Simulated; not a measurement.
# Angle-resolved view of the (111) face of CsCl-type TiAl (slab Ti8Al9), part 3 of 3

Aim: the bands that angle-resolved photoemission would see on the (111) face of CsCl-type TiAl (slab Ti8Al9), and the vacuum level.

DFT, PBEsol, plane-wave PAW, default files, scalar-relativistic (the session's first sound run).

So far, work function, upper face (eV): step 3 (relaxation) 4.55.

## (4) Bands by layer (continued)

Regions along c: top from 20.4 to 26.5 Å, middle from 13.2 to 17.5 Å.

States with weight above 0.08 nearest the zero at K of the zone, within the window kept, -7.8 to 0.9 eV (levels that the program groups as degenerate share a row):

```csv
E (eV),"weight, total","weight, top","weight, middle"
-0.29,2.00,0.49,0.38
-0.27,1.00,0.23,0.09
-0.27,1.00,0.20,0.25
-0.17,1.00,0.05,0.70
-0.16,2.00,0.16,0.69
-0.10,2.00,0.10,0.20
0.17,1.00,0.42,0.04
0.19,1.00,0.43,0.02
0.51,2.00,0.29,0.72
0.57,1.00,0.03,0.55
```

States with weight above 0.08 nearest the zero at Γ of the zone, within the window kept, -7.8 to 0.9 eV (levels that the program groups as degenerate share a row):

```csv
E (eV),"weight, total","weight, top","weight, middle"
-1.46,2.00,0.04,1.49
-1.38,2.00,0.37,0.10
-1.38,2.00,0.42,0.06
-0.04,1.00,0.07,0.47
0.06,1.00,0.04,0.56
0.48,2.00,0.52,0.38
0.51,1.00,0.21,0.13
0.54,2.00,0.61,0.23
0.81,2.00,0.18,0.93
0.82,1.00,0.10,0.14
```

The largest force component on a free atom is 0.017 eV/Å, so the atoms are at rest for these settings too. At the Fermi level the DOS is 23.23 states/eV a cell, and on the broadened curves Ti 3d holds 79 % of the total there.

## (5) With LDA

This step: DFT, LDA, plane-wave PAW, default files, scalar-relativistic.

The run is repeated with LDA on the same cell, to see how much the levels hang on the functional.

The input, input.yaml:

```yaml
crystal:
  lattice:
    - [4.4958754245, 0.0, 0.0]
    - [2.2479377122, 3.8935423298, 0.0]
    - [0.0, 0.0, 30.6834676494]
  atoms:
    - { symbol: Al, position: [0.3333333333, 0.3333333333, 0.734890814] }
    - { symbol: Ti, position: [0.6666666667, 0.6666666667, 0.7070163837] }
    - { symbol: Al, position: [0.0, 0.0, 0.6824409817] }
    - { symbol: Ti, position: [0.3333333333, 0.3333333333, 0.6479720678] }
    - { symbol: Al, position: [0.6666666667, 0.6666666667, 0.6185163561] }
    - { symbol: Ti, position: [0.0, 0.0, 0.589727479] }
    - { symbol: Al, position: [0.3333333333, 0.3333333333, 0.559818319] }
    - { symbol: Ti, position: [0.6666666667, 0.6666666667, 0.52990916] }
    - { symbol: Al, position: [0.0, 0.0, 0.5] }
    - { symbol: Ti, position: [0.3333333333, 0.3333333333, 0.47009084] }
    - { symbol: Al, position: [0.6666666667, 0.6666666667, 0.440181681] }
    - { symbol: Ti, position: [0.0, 0.0, 0.410272521] }
    - { symbol: Al, position: [0.3333333333, 0.3333333333, 0.3814836439] }
    - { symbol: Ti, position: [0.6666666667, 0.6666666667, 0.3520279322] }
    - { symbol: Al, position: [0.0, 0.0, 0.3175590183] }
    - { symbol: Ti, position: [0.3333333333, 0.3333333333, 0.2929836163] }
    - { symbol: Al, position: [0.6666666667, 0.6666666667, 0.265109186] }
kpoints:
  mp_grid: { grid: [12, 12, 1] }
scf:
  occupations: { method: fermi_dirac, width: 0.05 }
  n_extra_bands: 17
hamiltonian:
  xc: lda
  pseudopotentials: { kind: paw }
output:
  forces: true
  write_potential: true
  volumetric_format: []
  eigenstates:
    kpoints:
      - [-0.33333333, 0.33333333, 0.0]
      - [-0.375, 0.3125, 0.0]
      - [-0.41666667, 0.29166667, 0.0]
      - [-0.45833333, 0.27083333, 0.0]
      - [0.5, 0.25, 0.0]
      - [0.45833333, 0.22916667, 0.0]
      # [... 30 more points ...]
      - [-0.375, 0.25, 0.0]
      - [-0.35416667, 0.29166667, 0.0]
    e_range: [-8.0, 4.0]
    unfold:
      supercell_matrix: [[1, 0, 0], [0, 1, 0], [0, 0, 1]]
      layers:
        axis: 3
        edges: [0.134745, 0.334794, 0.430314, 0.569686, 0.665205, 0.865253]
```

On the command line:

```bash
dft run input.yaml --threads 4 --pin off --max-ram 14336MiB --backend cpu --events-out ev --progress --plain --runs-dir out
```

Numbers of over 12 decimals in the logs are rounded to 6 here.

The log of the run:

```text
[...]
Crystal: 17 atoms, lattice volume = 537.110 Å³
Basis set: ecut = 420 eV, 10501 PW (Γ)
Bands: 79, of which v1, the nominal top of the filled ones, is band 62 counted from 1 (61 counted from 0)
Symmetry: 12 space group operations
[...]
k-points: 19 of 144
[...]
SCF iter   1: F=—  HF=-24218.248935 eV  |F-HF|=—  |Δ(HF+E_count)|=         —  Δρ=6.87e-3  dr2=4.70e-1  ethr=1.77e-3  ⟨swp⟩=8.6  Hψ=6866  notcnv=0
[...]
SCF iter   8: F=-24218.199104 eV  HF=-24218.199104 eV  |F-HF|=7.09e-9  |Δ(HF+E_count)|=   1.18e-7  Δρ=2.28e-6  dr2=4.08e-8  ethr=8.13e-11  ⟨swp⟩=14.7  Hψ=12433  notcnv=0
SCF 1 converged in 8 iterations: F = -24218.199104 eV  dr2 = 4.08e-8
[...]
WARN: The output density's exchange-correlation potential varies sharply where the density is thin. Do not read a vacuum level from v_tot or v_xc, or from such a field of the output density. On a cell that repeats whose density bears no net charge and no dipole along the vacuum's axis use v_es (v_loc + v_h of the components); under efield.dipole_correction with no amplitude use v_es + v_field, which holds any externa [...]
SCF converged after 8 iterations
Free energy (F): -24218.199104 eV
[...]
Internal energy: -24218.002165 eV  (E = F + TS)
E sigma→0 (E₀):  -24218.100634 eV
Entropy (-TS):   -0.196939 eV (-11.585 meV/atom)
Fermi energy:    3.361043 eV
[...]
--- Forces (eV/Å), atoms counted from 1 ---
  atom   1  Al    -0.00000000     0.00000000    -0.17895567
  atom   2  Ti     0.00000000     0.00000000    -0.16729164
  atom   3  Al    -0.00000000    -0.00000000    -0.04432847
  atom   4  Ti     0.00000000     0.00000000     0.01383491
  atom   5  Al     0.00000000     0.00000000    -0.00540983
  atom   6  Ti    -0.00000000    -0.00000000     0.03205262
  atom   7  Al    -0.00000000    -0.00000000    -0.12882010
  atom   8  Ti    -0.00000000     0.00000000    -0.16467990
  atom   9  Al     0.00000000    -0.00000000     0.00000000
  atom  10  Ti     0.00000000    -0.00000000     0.16467990
  atom  11  Al     0.00000000     0.00000000     0.12882010
  atom  12  Ti     0.00000000     0.00000000    -0.03205262
  atom  13  Al    -0.00000000    -0.00000000     0.00540983
  atom  14  Ti    -0.00000000    -0.00000000    -0.01383491
  atom  15  Al     0.00000000     0.00000000     0.04432847
  atom  16  Ti    -0.00000000    -0.00000000     0.16729164
  atom  17  Al     0.00000000    -0.00000000     0.17895567
  max |Σ_I F_I| component: 1.39e-16 eV/Å
--- Band table (eV; the first three rows and the last of 19) ---
  k-point 0: bands = [... 58 lower, 3.3147, 3.4146, 3.8253, 3.8253, 3.8642, 3.8996, 3.8996, 4.1454, ... 13 higher]
  k-point 1: bands = [... 58 lower, 3.4217, 3.5407, 3.7183, 3.7227, 3.7891, 3.8727, 3.9234, 4.0502, ... 13 higher]
  k-point 2: bands = [... 58 lower, 3.4043, 3.5405, 3.5706, 3.6202, 3.7635, 3.8240, 3.9020, 4.0209, ... 13 higher]
  k-point 18: bands = [... 58 lower, 3.0959, 3.1056, 3.1971, 3.2103, 3.2103, 3.2650, 3.2650, 3.5256, ... 13 higher]
```

Elapsed: 37 s, on 4 threads of Arm Neoverse V2, shared host; peak memory 1.7 GiB; 2.4 min of CPU time.

Numbers from this step:

- free energy: -24218.1991 eV
- energy at zero smearing: -24218.1006 eV
- smearing term TS: 0.1969 eV
- Fermi energy: 3.361 eV
- work function, upper face: 4.649 eV
- work function, lower face: 4.649 eV

A(k,E), total over k along the path and E. Zero: Fermi level.

Ten even steps from '_' (0.1 eV⁻¹) to '@' (17.4 eV⁻¹), each cell a mean:
```
##****++******####****************##%%##**++========++****##
%%%%%%%%######**********####********##%%%%############%%%%%%
++****######****++++==--::----==++++++**##%%@@@@@@@@@@##**++
%%%%##**==--::..__________________..::::==****##****++**%%%%
..::::------..____________________....::------------==--::..
--------====++++++==::::::::::--========----::::::::..::----
----::..::::::--==**%%@@@@@@%%##++==----::::----------------
..::::::::::::::----==------------------====++++==--::::::..
__....::::----::------::::::----------======------::......__
::::::::::----======------------==----::::::....::::--::::::
--::::--::::::::....::::::::::..........__________..::..::--
..::::....::..__..................__..__......__......--::..
--::::::..____::..______________..::....________________::--
__________::::........................::................____
____..::::....______________________....::::........________
::::....::..................................::::::::::::::::
------::....__________________________..............::------
==--::....______..______________....____..::::......::::--==
........________________..____________..__..::::::::::::::..
____....______..__________________..____......::::....______
______....__..______..........____________..________________
________....____..________________..__....__________________
```
Columns: k along the path (Å⁻¹) from 0 to 2.20; rows upwards: E (eV) from -7.7 to 1.08.

Peaks of A(k,E) at the labelled points: for each region the eleven nearest the zero at most, each over 6 % of that point's highest, and the highest may be left out; weight and spread sum the levels within three half widths or 0.3 eV, so near peaks share levels. Peaks of the spectral function, the first 40 of 92 rows:

```csv
point,weight on,E (eV),A (1/eV),weight near the peak,rms spread of levels (eV)
K,total,-2.58,8.434,2,0
K,total,-1.96,4.822,1,0
K,total,-1.64,5.463,3,0.12
K,total,-1.4,9.426,4,0.17
K,total,-1.16,6.791,5,0.181
K,total,-1,9.54,3,0.084
K,total,-0.26,21.98,9,0.074
K,total,-0.16,23.16,9,0.074
K,total,0.18,11.02,4,0.135
K,total,0.64,20.01,10,0.133
K,total,0.86,15.2,9,0.135
K,top,-5.06,3.273,0.802,0
K,top,-3.88,1.451,0.352,0.004
K,top,-3.16,2.29,0.558,0.002
K,top,-2.58,1.537,0.364,0
K,top,-1.96,1.121,0.242,0
K,top,-1.64,1.289,0.551,0.127
K,top,-1.4,1.374,0.624,0.164
K,top,-1,1.169,0.315,0.075
K,top,-0.26,4.089,1.222,0.062
K,top,0.18,3.77,0.953,0.084
K,top,0.64,4.55,2.016,0.118
K,middle,-5.06,1.034,0.228,0
K,middle,-3.88,4.766,1.198,0.005
K,middle,-3.16,2.145,0.505,0.002
K,middle,-2.58,2.484,0.598,0
K,middle,-1.96,1.166,0.241,0
K,middle,-1.64,0.981,0.739,0.098
K,middle,-1.4,2.819,1.099,0.151
K,middle,-1.16,2.397,1.796,0.178
K,middle,-1,3.768,1.191,0.082
K,middle,-0.16,7.243,2.299,0.058
K,middle,0.54,5.347,2.32,0.099
Γ,total,-2.72,9.138,4,0.139
Γ,total,-2.32,9.055,2,0
Γ,total,-1.9,10.01,3,0.127
Γ,total,-1.56,18.82,10,0.108
Γ,total,-1.36,22.18,10,0.108
Γ,total,0.04,6.776,2,0.05
Γ,total,0.5,18.8,7,0.131
```

The planar mean, electrostatic potential oscillates, so the rows of the table below give means over windows of 1.85 Å about each position, cut where the curve ends. Its maxima inside the range that stand out by 2 % of the span (Å: eV): 9.9: -4.63, 11.6: -4.93, 13.5: -4.66, 15.3: -4.63, 17.2: -4.66, 19.0: -4.93, 20.7: -4.63. Its minima: 9.1: -7.81, 11.1: -6.66, 12.4: -6.96, 14.2: -6.81, 16.5: -6.81, 18.3: -6.96, 19.6: -6.66, 21.6: -7.81.

From the Fermi level. Planar mean, electrostatic potential against z; means over each step:

z (Å), planar mean, electrostatic potential (eV) and a bar from the least value:
```
     0.93       4.65 ##############################
     2.78       4.65 ##############################
     4.63       4.64 ##############################
     6.48       3.70 ###########################
     8.33      -4.62 #####
    10.18      -5.89 #
    12.03      -6.22 #
    13.88      -6.08 #
    15.73      -6.07 #
    17.58      -6.12 #
    19.43      -5.96 #
    21.28      -6.41 
    23.13      -0.40 ################
    24.98       4.49 ##############################
    26.83       4.65 ##############################
    28.68       4.65 ##############################
    30.53       4.65 ##############################
```

Side by side:

```csv
quantity,this run,base run,difference
"work function, upper face (eV)",4.649,4.549,0.1000
"work function, lower face (eV)",4.649,4.549,0.1000
```

One result that differs is the work function, upper face, 4.65 eV against 4.55 eV.

## (6) Other settings

This step: DFT, PBEsol, plane-wave PAW, default files, scalar-relativistic; changed: scf.occupations.method = "cold", scf.occupations.width = 0.1, scf.convergence.dr2_threshold = 0.0001.

Other settings are tried.

input.yaml, the sections that differ from step 5:

```yaml
scf:
  occupations: { method: cold, width: 0.1 }
  n_extra_bands: 17
  convergence: { dr2_threshold: 0.0001 }
hamiltonian:
  xc: pbesol
  pseudopotentials: { kind: paw }
output:
  forces: true
  write_potential: true
  volumetric_format: []
  dos:
    projected:
      site_lists:
        layer_1: [0]
        layer_2: [1]
        layer_3: [2]
        middle: [7, 8, 9]
        other_layers: [3, 4, 5, 6, 10, 11, 12, 13, 14, 15, 16]
    de: 0.05
    e_range: [-30, 12]
    method: { smearing: { sigma: 0.15, scheme: gaussian } }
# crystal, kpoints: as in step 5
```

The log of the run:

```text
Warning: scf.convergence.dr2_threshold = 1e-4 eV is looser than this run's default, which is 1e-7 eV or tighter. The error in the forces grows as the threshold's square root, so leave the key out unless less accurate forces are enough
[...]
Crystal: 17 atoms, lattice volume = 537.110 Å³
Basis set: ecut = 420 eV, 10501 PW (Γ), exchange–correlation on 64×64×432 points (8 copies of the dense FFT grid, shifted against one another)
Bands: 79, of which v1, the nominal top of the filled ones, is band 62 counted from 1 (61 counted from 0)
Symmetry: 12 space group operations
[...]
k-points: 19 of 144
[...]
SCF iter   1: F=—  HF=-24512.000193 eV  |F-HF|=—  |Δ(HF+E_count)|=         —  Δρ=4.93e-3  dr2=2.31e-1  ethr=1.77e-3  ⟨swp⟩=7.7  Hψ=6568  notcnv=0
[...]
SCF iter   5: F=-24511.983016 eV  HF=-24511.983036 eV  |F-HF|=2.04e-5  |Δ(HF+E_count)|=   5.31e-5  S|Δr|=    0.00e0  Δρ=4.97e-5  dr2=2.55e-5  ethr=8.13e-8  ⟨swp⟩=21.1  Hψ=16311  notcnv=0
SCF 1 converged in 5 iterations: F = -24511.983016 eV  dr2 = 2.55e-5
[...]
SCF converged after 5 iterations
Stability not checked: this state was not tested for a lower state beside it, because cold or Methfessel-Paxton smearing, or corrected tetrahedra, fill the levels in a way that the test cannot read (fill_not_monotonic; see scf.lower_state_search)
Free energy (F): -24511.983016 eV
[...]
Internal energy: -24511.970583 eV  (E = F + TS)
E sigma→0 (E₀):  -24511.978872 eV
Entropy (-TS):   -0.012434 eV (-0.731 meV/atom)
Fermi energy:    3.510020 eV
[...]
--- Forces (eV/Å), atoms counted from 1 ---
  atom   1  Al     0.00000000     0.00000000    -0.00915889
  atom   2  Ti     0.00000000     0.00000000    -0.01601724
  atom   3  Al    -0.00000000    -0.00000000     0.00939961
  atom   4  Ti     0.00000000     0.00000000     0.00353725
  atom   5  Al     0.00000000     0.00000000    -0.00058370
  atom   6  Ti    -0.00000000    -0.00000000     0.03636376
  atom   7  Al    -0.00000000    -0.00000000    -0.12622384
  atom   8  Ti    -0.00000000     0.00000000    -0.15603069
  atom   9  Al     0.00000000     0.00000000     0.00000000
  atom  10  Ti     0.00000000    -0.00000000     0.15603069
  atom  11  Al     0.00000000     0.00000000     0.12622384
  atom  12  Ti     0.00000000     0.00000000    -0.03636376
  atom  13  Al    -0.00000000    -0.00000000     0.00058370
  atom  14  Ti    -0.00000000    -0.00000000    -0.00353725
  atom  15  Al     0.00000000     0.00000000    -0.00939961
  atom  16  Ti    -0.00000000    -0.00000000     0.01601724
  atom  17  Al    -0.00000000    -0.00000000     0.00915889
  max |Σ_I F_I| component: 2.14e-17 eV/Å
--- Band table (eV; the first three rows and the last of 19) ---
  k-point 0: bands = [... 58 lower, 3.4638, 3.5659, 3.9781, 3.9781, 4.0097, 4.0420, 4.0420, 4.3095, ... 13 higher]
  k-point 1: bands = [... 58 lower, 3.5727, 3.6880, 3.8669, 3.8714, 3.9405, 4.0185, 4.0691, 4.2036, ... 13 higher]
  k-point 2: bands = [... 58 lower, 3.5438, 3.6862, 3.7170, 3.7701, 3.9094, 3.9840, 4.0391, 4.1724, ... 13 higher]
  k-point 18: bands = [... 58 lower, 3.2327, 3.2379, 3.3318, 3.3486, 3.3486, 3.4019, 3.4019, 3.6691, ... 13 higher]
```

Elapsed: 16 s, on 4 threads; peak memory 1.7 GiB; 64 s of CPU time.

Residual by cycle:

cycle, log10 residual and a bar from the least value:
```
        1       -0.6 ##############################
        2       -1.4 ########################
        3       -2.4 #################
        4       -3.5 ########
        5       -4.6
```

The run finished with changed settings (scf.occupations.method = "cold", scf.occupations.width = 0.1 and scf.convergence.dr2_threshold = 0.0001); it serves as a test.

The two runs compared:

```csv
quantity,this run,sound run,difference
free energy (eV),-24511.98,-24512.07,0.0919
energy at zero smearing (eV),-24511.98,-24511.98,0.00116
smearing term TS (eV),0.012434,0.18969,-0.177
Fermi energy (eV),3.5100,3.5021,0.00788
gap by band count (eV),-0.65448,-0.65516,6.8e-4
DOS at the Fermi level (states/eV/cell),23.577,23.227,0.349
"work function, upper face (eV)",4.5376,4.549,-0.0114
"work function, lower face (eV)",4.5376,4.549,-0.0114
```

## (7) Summary of results

```
work function                                                                : 4.55 eV
Ti 3d centre of the filled part above −10 eV, from the plotted curve, middle : -1.82 eV
```

**Reading.** The Fermi level of the (111) face of CsCl-type TiAl (slab Ti8Al9) lies 4.55 eV below the vacuum. Only the strongest levels a point were stored, too few to count surface states. At 21.2 eV the valence spectrum has its highest listed peaks within 10.5 eV at 0.3 eV (Ti 3d) and 1.2 eV (Ti 3d). At 1486.7 eV the valence spectrum has its highest listed peaks within 10.5 eV at 0.3 eV (Ti 3d), 1.2 eV (Ti 3d), 2.6 eV (mixed, Ti 3d leading) and 5.5 eV (Al 3s). The shell named is the one with most of the intensity, cross sections included, not always the one with most states there. In the main run, from 1486.7 eV towards hard X-rays the Ti 4s share grows by 16 points, as its cross section falls more slowly with photon energy than those of the shells it gains on. With LDA, the work function moves from 4.55 to 4.65 eV. The structure comes from a computed Materials Project entry, not from a measurement.

[Logs are printed without paths, hosts, clocks, repeated set-up lines and the standing remarks that a program may print on its own settings, such as how far it seeks lower states.]

[Hosts, paths, dates, database ids (printed as entryN), source tags and the programs' standing remarks are cut or masked in the printed files.]

[Maps of the electrostatic potential energy from the program leave out the sawtooth potential of an applied field or a dipole correction, so their vacuum need not be flat; work functions include it.]
